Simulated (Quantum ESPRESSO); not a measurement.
## Mg2Ge: band edges, effective masses and transport

Aim: where do the bands of Mg2Ge have their extrema, how heavy are electrons and holes, and what Seebeck coefficient follows?

Main program and level: Quantum ESPRESSO 7.5; DFT LDA, scalar-relativistic, plane waves, PseudoDojo norm-conserving pseudopotentials.

The database entry behind the starting cell differs from later determinations by our own check (0.1 to 0.3 % short, probably kX units), so it need not match the best structure at ambient conditions.

### 1. The starting structure

The structure is cubic, space group Fm-3m (No. 225). Conventional cell: a = 6.378 Å, b = 6.378 Å, c = 6.378 Å, α = 90.00°, β = 90.00°, γ = 90.00°. Nearest to Mg lie 4 Ge at 2.76 Å. Ge has 8 Mg at 2.76 Å nearest. Farther neighbours are not listed.

### 2. A first look on a coarse mesh

A coarse mesh with broad smearing shows cheaply whether there is a gap and how far the cell is from rest. The later settings follow from it.

File probe.in:

```
&control
   calculation = 'scf'
   prefix = 'x'
   outdir = './tmp'
   pseudo_dir = './pseudo'
   tprnfor = .true.
   tstress = .true.
   verbosity = 'high'
/
&system
   ibrav = 0
   nat = 3
   ntyp = 2
   ecutwfc = 84.0
   occupations = 'smearing'
   smearing = 'gaussian'
   degauss = 0.01
/
&electrons
   conv_thr = 1.0d-07
   mixing_beta = 0.7
   electron_maxstep = 100
/
ATOMIC_SPECIES
 Mg     24.3050  Mg.upf
 Ge     72.6300  Ge.upf
CELL_PARAMETERS angstrom
     0.000000000    3.189000000    3.189000000
     3.189000000    0.000000000    3.189000000
     3.189000000    3.189000000    0.000000000
ATOMIC_POSITIONS crystal
 Mg     0.250000000   0.250000000   0.250000000
 Mg     0.750000000   0.750000000   0.750000000
 Ge     0.000000000   0.000000000   0.000000000
K_POINTS automatic
 6 6 6 0 0 0
```

Run with:

```sh
$ OMP_NUM_THREADS=1 mpirun -n 4 pw.x -nk 4 -in probe.in > probe.out
```

The log of the run:

```text
Program PWSCF v.7.5

     This program is part of the open-source Quantum ESPRESSO suite
     for quantum simulation of materials; please cite
         "P. Giannozzi et al., J. Phys.:Condens. Matter 21 395502 (2009);
         "P. Giannozzi et al., J. Phys.:Condens. Matter 29 465901 (2017);
         "P. Giannozzi et al., J. Chem. Phys. 152 154105 (2020);
     in publications or presentations arising from this work. More details at

     Message from routine setup:
     using ibrav=0 with symmetry is DISCOURAGED, use correct ibrav instead

     G-vector sticks info
     --------------------
     sticks:   dense  smooth     PW     G-vecs:    dense   smooth      PW
     Sum        1675    1675    475                45671    45671    6879

     Using Slab Decomposition

     bravais-lattice index     =            0
     lattice parameter (alat)  =       8.5225  a.u.
     unit-cell volume          =     437.7137 (a.u.)^3
     number of atoms/cell      =            3
     number of atomic types    =            2
     number of electrons       =        34.00
     number of Kohn-Sham states=           21
     kinetic-energy cutoff     =      84.0000  Ry
     charge density cutoff     =     336.0000  Ry
     scf convergence threshold =      1.0E-07
     mixing beta               =       0.7000
     number of iterations used =            8  plain     mixing
     Exchange-correlation= SLA  PW   NOGX NOGC
                           (   1   4   0   0   0   0   0)

     celldm(1)=   8.522527  celldm(2)=   0.000000  celldm(3)=   0.000000
     celldm(4)=   0.000000  celldm(5)=   0.000000  celldm(6)=   0.000000

     crystal axes: (cart. coord. in units of alat)
               a(1) = (   0.000000   0.707107   0.707107 )
               a(2) = (   0.707107   0.000000   0.707107 )
               a(3) = (   0.707107   0.707107   0.000000 )

     reciprocal axes: (cart. coord. in units 2 pi/alat)
               b(1) = ( -0.707107  0.707107  0.707107 )
               b(2) = (  0.707107 -0.707107  0.707107 )
               b(3) = (  0.707107  0.707107 -0.707107 )

     PseudoPot. # 1 for Mg read from file:
     ./pseudo/Mg.upf
     Pseudo is Norm-conserving, Zval = 10.0
     Using radial grid of 1510 points,  4 beta functions with:
                l(1) =   0
                l(2) =   0
                l(3) =   1
                l(4) =   1

     PseudoPot. # 2 for Ge read from file:
     ./pseudo/Ge.upf
     Pseudo is Norm-conserving + core correction, Zval = 14.0
     Using radial grid of 1524 points,  6 beta functions with:
                l(1) =   0
                l(2) =   0
                l(3) =   1
                l(4) =   1
                l(5) =   2
                l(6) =   2

     atomic species   valence    mass     pseudopotential
     Mg               10.00    24.30500     Mg( 1.00)
     Ge               14.00    72.63000     Ge( 1.00)

     48 Sym. Ops., with inversion, found

                                    s                        frac. trans.

      isym =  1     identity

 cryst.   s( 1) = (     1          0          0      )
                  (     0          1          0      )
                  (     0          0          1      )

 cart.    s( 1) = (  1.0000000 -0.0000000  0.0000000 )
                  ( -0.0000000  1.0000000  0.0000000 )
                  ( -0.0000000  0.0000000  1.0000000 )

      isym =  2     180 deg rotation - cart. axis [0,0,1]

 cryst.   s( 2) = (     0          1         -1      )
                  (     1          0         -1      )
                  (     0          0         -1      )

 cart.    s( 2) = ( -1.0000000  0.0000000  0.0000000 )
                  (  0.0000000 -1.0000000  0.0000000 )
                  (  0.0000000 -0.0000000  1.0000000 )

      isym =  3     180 deg rotation - cart. axis [0,1,0]

 cryst.   s( 3) = (     0         -1          1      )
                  (     0         -1          0      )
                  (     1         -1          0      )

 cart.    s( 3) = ( -1.0000000 -0.0000000 -0.0000000 )
                  (  0.0000000  1.0000000 -0.0000000 )
                  (  0.0000000  0.0000000 -1.0000000 )

      isym =  4     180 deg rotation - cart. axis [1,0,0]

 cryst.   s( 4) = (    -1          0          0      )
                  (    -1          0          1      )
                  (    -1          1          0      )

 cart.    s( 4) = (  1.0000000  0.0000000 -0.0000000 )
                  ( -0.0000000 -1.0000000 -0.0000000 )
                  ( -0.0000000 -0.0000000 -1.0000000 )

      isym =  5     180 deg rotation - cart. axis [1,1,0]

 cryst.   s( 5) = (    -1          0          1      )
[...]
cart.    s( 5) = ( -0.0000000  1.0000000 -0.0000000 )
[...]
isym =  6     180 deg rotation - cart. axis [1,-1,0]

 cryst.   s( 6) = (     0         -1          0      )
[...]
cart.    s( 6) = (  0.0000000 -1.0000000 -0.0000000 )
[...]
isym =  7      90 deg rotation - cart. axis [0,0,-1]

 cryst.   s( 7) = (     0          1          0      )
[...]
cart.    s( 7) = (  0.0000000  1.0000000  0.0000000 )
[...]
isym =  8      90 deg rotation - cart. axis [0,0,1]

 cryst.   s( 8) = (     1          0         -1      )
[...]
cart.    s( 8) = ( -0.0000000 -1.0000000  0.0000000 )
[...]
isym =  9     180 deg rotation - cart. axis [1,0,1]

 cryst.   s( 9) = (    -1          1          0      )
[...]
cart.    s( 9) = (  0.0000000  0.0000000  1.0000000 )
[...]
isym = 10     180 deg rotation - cart. axis [-1,0,1]

 cryst.   s(10) = (     0          0         -1      )
[...]
cart.    s(10) = ( -0.0000000  0.0000000 -1.0000000 )
[...]
isym = 11      90 deg rotation - cart. axis [0,1,0]

 cryst.   s(11) = (     0          0          1      )
[...]
cart.    s(11) = ( -0.0000000 -0.0000000  1.0000000 )
[...]
isym = 12      90 deg rotation - cart. axis [0,-1,0]

 cryst.   s(12) = (     1         -1          0      )
[...]
cart.    s(12) = (  0.0000000 -0.0000000 -1.0000000 )
[...]
isym = 13     180 deg rotation - cart. axis [0,1,1]

 cryst.   s(13) = (     1          0          0      )
[...]
cart.    s(13) = ( -1.0000000  0.0000000 -0.0000000 )
[...]
isym = 14     180 deg rotation - cart. axis [0,1,-1]

[...]
1.0000   0.0000   0.0000   0.0000   0.0000

          k = 0.3536 0.1179-0.1179 (  5700 PWs)   bands (ev):

[...]
5.8426   8.6689   9.8159  10.4780  11.3639

     occupation numbers
[...]
1.0000   0.0000   0.0000   0.0000   0.0000

          k =-0.2357-0.4714 0.4714 (  5698 PWs)   bands (ev):

[...]
5.8361   8.4572  10.0819  10.7756  11.8609

     occupation numbers
[...]
1.0000   0.0000   0.0000   0.0000   0.0000

          k =-0.1179-0.3536 0.3536 (  5685 PWs)   bands (ev):

[...]
6.2078   8.7873  10.0851  10.5421  12.3087

     occupation numbers
[...]
1.0000   0.0000   0.0000   0.0000   0.0000

          k = 0.0000-0.2357 0.2357 (  5695 PWs)   bands (ev):

[...]
occupation numbers
[...]
k = 0.4714 0.0000-0.0000 (  5714 PWs)   bands (ev):

[...]
occupation numbers
[...]
k =-0.1179-0.5893 0.5893 (  5682 PWs)   bands (ev):

[...]
occupation numbers
[...]
k =-0.0000-0.4714 0.4714 (  5700 PWs)   bands (ev):

[...]
occupation numbers
[...]
k =-0.7071 0.0000 0.0000 (  5706 PWs)   bands (ev):

[...]
5.0074   7.1508   7.4980  14.8713  15.8838

     occupation numbers
[...]
1.0000   0.2514   0.0000   0.0000   0.0000

          k =-0.2357-0.4714 0.7071 (  5673 PWs)   bands (ev):

[...]
5.3876   9.2626   9.5871  10.2456  13.0400

     occupation numbers
[...]
1.0000   0.0000   0.0000   0.0000   0.0000

          k =-0.1179-0.3536 0.5893 (  5694 PWs)   bands (ev):

   -68.4506 -68.4506 -35.8885 -35.8883 -35.8801 -35.8801 -35.8721 -35.8720
   -16.7771 -16.7769 -16.7756 -16.7570 -16.7564  -1.2187   2.8282   3.8235
     5.0148   9.3864   9.7398  11.6283  12.0261

     occupation numbers
     1.0000   1.0000   1.0000   1.0000   1.0000   1.0000   1.0000   1.0000
     1.0000   1.0000   1.0000   1.0000   1.0000   1.0000   1.0000   1.0000
     1.0000   0.0000   0.0000   0.0000   0.0000

          k =-0.7071 0.2357 0.0000 (  5672 PWs)   bands (ev):

   -68.4509 -68.4504 -35.8902 -35.8892 -35.8844 -35.8758 -35.8712 -35.8704
   -16.7779 -16.7762 -16.7753 -16.7573 -16.7561  -1.0848   2.8499   3.9431
     4.4479   8.7359   9.2611  11.9875  12.4206

     occupation numbers
     1.0000   1.0000   1.0000   1.0000   1.0000   1.0000   1.0000   1.0000
     1.0000   1.0000   1.0000   1.0000   1.0000   1.0000   1.0000   1.0000
     1.0000   0.0000   0.0000   0.0000   0.0000

     the Fermi energy is     7.0864 ev

!    total energy              =    -415.65347732 Ry
     estimated scf accuracy    <       0.00000002 Ry
     smearing contrib. (-TS)   =      -0.00012686 Ry
     internal energy E=F+TS    =    -415.65335046 Ry

     The total energy is F=E-TS. E is the sum of the following terms:
     one-electron contribution =    -279.03064229 Ry
     hartree contribution      =     143.08306068 Ry
     xc contribution           =     -73.72357257 Ry
     ewald contribution        =    -205.98219628 Ry

     convergence has been achieved in   6 iterations

     Forces acting on atoms (cartesian axes, Ry/au):

     atom    1 type  1   force =     0.00000000    0.00000000    0.00000000
     atom    2 type  1   force =    -0.00000000   -0.00000000   -0.00000000
     atom    3 type  2   force =    -0.00000000    0.00000000    0.00000000
     The non-local contrib.  to forces
     atom    1 type  1   force =     0.00000000    0.00000000   -0.00000000
     atom    2 type  1   force =    -0.00000000   -0.00000000    0.00000000
     atom    3 type  2   force =     0.00000000    0.00000000   -0.00000000
     The ionic contribution  to forces
     atom    1 type  1   force =     0.00000000    0.00000000    0.00000000
     atom    2 type  1   force =    -0.00000000    0.00000000    0.00000000
     atom    3 type  2   force =     0.00000000    0.00000000    0.00000000
     The local contribution  to forces
     atom    1 type  1   force =    -0.00000000   -0.00000000   -0.00000000
     atom    2 type  1   force =    -0.00000000   -0.00000000   -0.00000000
     atom    3 type  2   force =     0.00000000    0.00000000    0.00000000
     The core correction contribution to forces
     atom    1 type  1   force =     0.00000000    0.00000000    0.00000000
     atom    2 type  1   force =     0.00000000    0.00000000    0.00000000
     atom    3 type  2   force =     0.00000000   -0.00000000   -0.00000000
     The Hubbard contrib.    to forces
     atom    1 type  1   force =     0.00000000    0.00000000    0.00000000
     atom    2 type  1   force =     0.00000000    0.00000000    0.00000000
     atom    3 type  2   force =     0.00000000    0.00000000    0.00000000
     The SCF correction term to forces
     atom    1 type  1   force =    -0.00000000    0.00000000    0.00000000
     atom    2 type  1   force =    -0.00000000   -0.00000000    0.00000000
     atom    3 type  2   force =     0.00000000   -0.00000000   -0.00000000

     Total force =     0.000000     Total SCF correction =     0.000000

     Computing stress (Cartesian axis) and pressure

          total   stress  (Ry/bohr**3)                   (kbar)     P=      -22.84
  -0.00015527   0.00000000   0.00000000          -22.84        0.00        0.00
   0.00000000  -0.00015527   0.00000000            0.00      -22.84        0.00
   0.00000000   0.00000000  -0.00015527            0.00        0.00      -22.84

     kinetic stress (kbar)  60226.34     -0.00     -0.00
                               -0.00  60226.34      0.00
                               -0.00      0.00  60226.34

     local   stress (kbar)  -7445.73     -0.00     -0.00
                               -0.00  -7445.73     -0.00
                               -0.00     -0.00  -7445.73

     nonloc. stress (kbar) -39184.92     -0.00     -0.00
                               -0.00 -39184.92      0.00
                               -0.00      0.00 -39184.92

     hartree stress (kbar)  16028.93     -0.00      0.00
                               -0.00  16028.93      0.00
                                0.00      0.00  16028.93

     exc-cor stress (kbar)   1433.09      0.00      0.00
                                0.00   1433.09      0.00
                                0.00      0.00   1433.09

     corecor stress (kbar)  -8005.33     -0.00      0.00
                               -0.00  -8005.33     -0.00
                                0.00     -0.00  -8005.33

     ewald   stress (kbar) -23075.22      0.00     -0.00
                                0.00 -23075.22      0.00
                               -0.00      0.00 -23075.22

     hubbard stress (kbar)      0.00      0.00      0.00
                                0.00      0.00      0.00
                                0.00      0.00      0.00

     DFT-D   stress (kbar)      0.00      0.00      0.00
[...]
XDM     stress (kbar)      0.00      0.00      0.00
[...]
dft-nl  stress (kbar)      0.00      0.00      0.00
                                0.00      0.00      0.00
                                0.00      0.00      0.00

     TS-vdW  stress (kbar)      0.00      0.00      0.00
                                0.00      0.00      0.00
                                0.00      0.00      0.00

     MDB     stress (kbar)      0.00      0.00      0.00
                                0.00      0.00      0.00
                                0.00      0.00      0.00

     3D-RISM stress (kbar)      0.00      0.00      0.00
                                0.00      0.00      0.00
                                0.00      0.00      0.00

     Writing all to output data dir ./tmp/x.save/ :
     XML data file, charge density, pseudopotentials, collected wavefunctions

   JOB DONE.
```

The job ended after 4 s (4 MPI ranks of Intel Xeon 6975P-C (Granite Rapids), shared host; peak memory 0.09 GiB).

This step gave:

| Property | Result |
| --- | --- |
| free energy | -5655.2537 eV |
| energy per atom | -1885.0843 eV |
| volume per atom | 21.62 Å³ |
| pressure | -2.284 GPa |
| gap on the ground-state mesh | 0.1297 eV |

The cell starts stretched (-2.3 GPa), and the mesh shows a gap of 0.13 eV.

[end of part 1 of 4]

[Launcher and loader lines and one remark on files are left out of these logs.]

[Logs are printed without paths, hosts, clocks, repeated set-up lines and the standing remarks that a program may print on its own settings, such as how far it seeks lower states.]

[Hosts, paths, dates, database ids (printed as entryN), source tags and the programs' standing remarks are cut or masked in the printed files.]
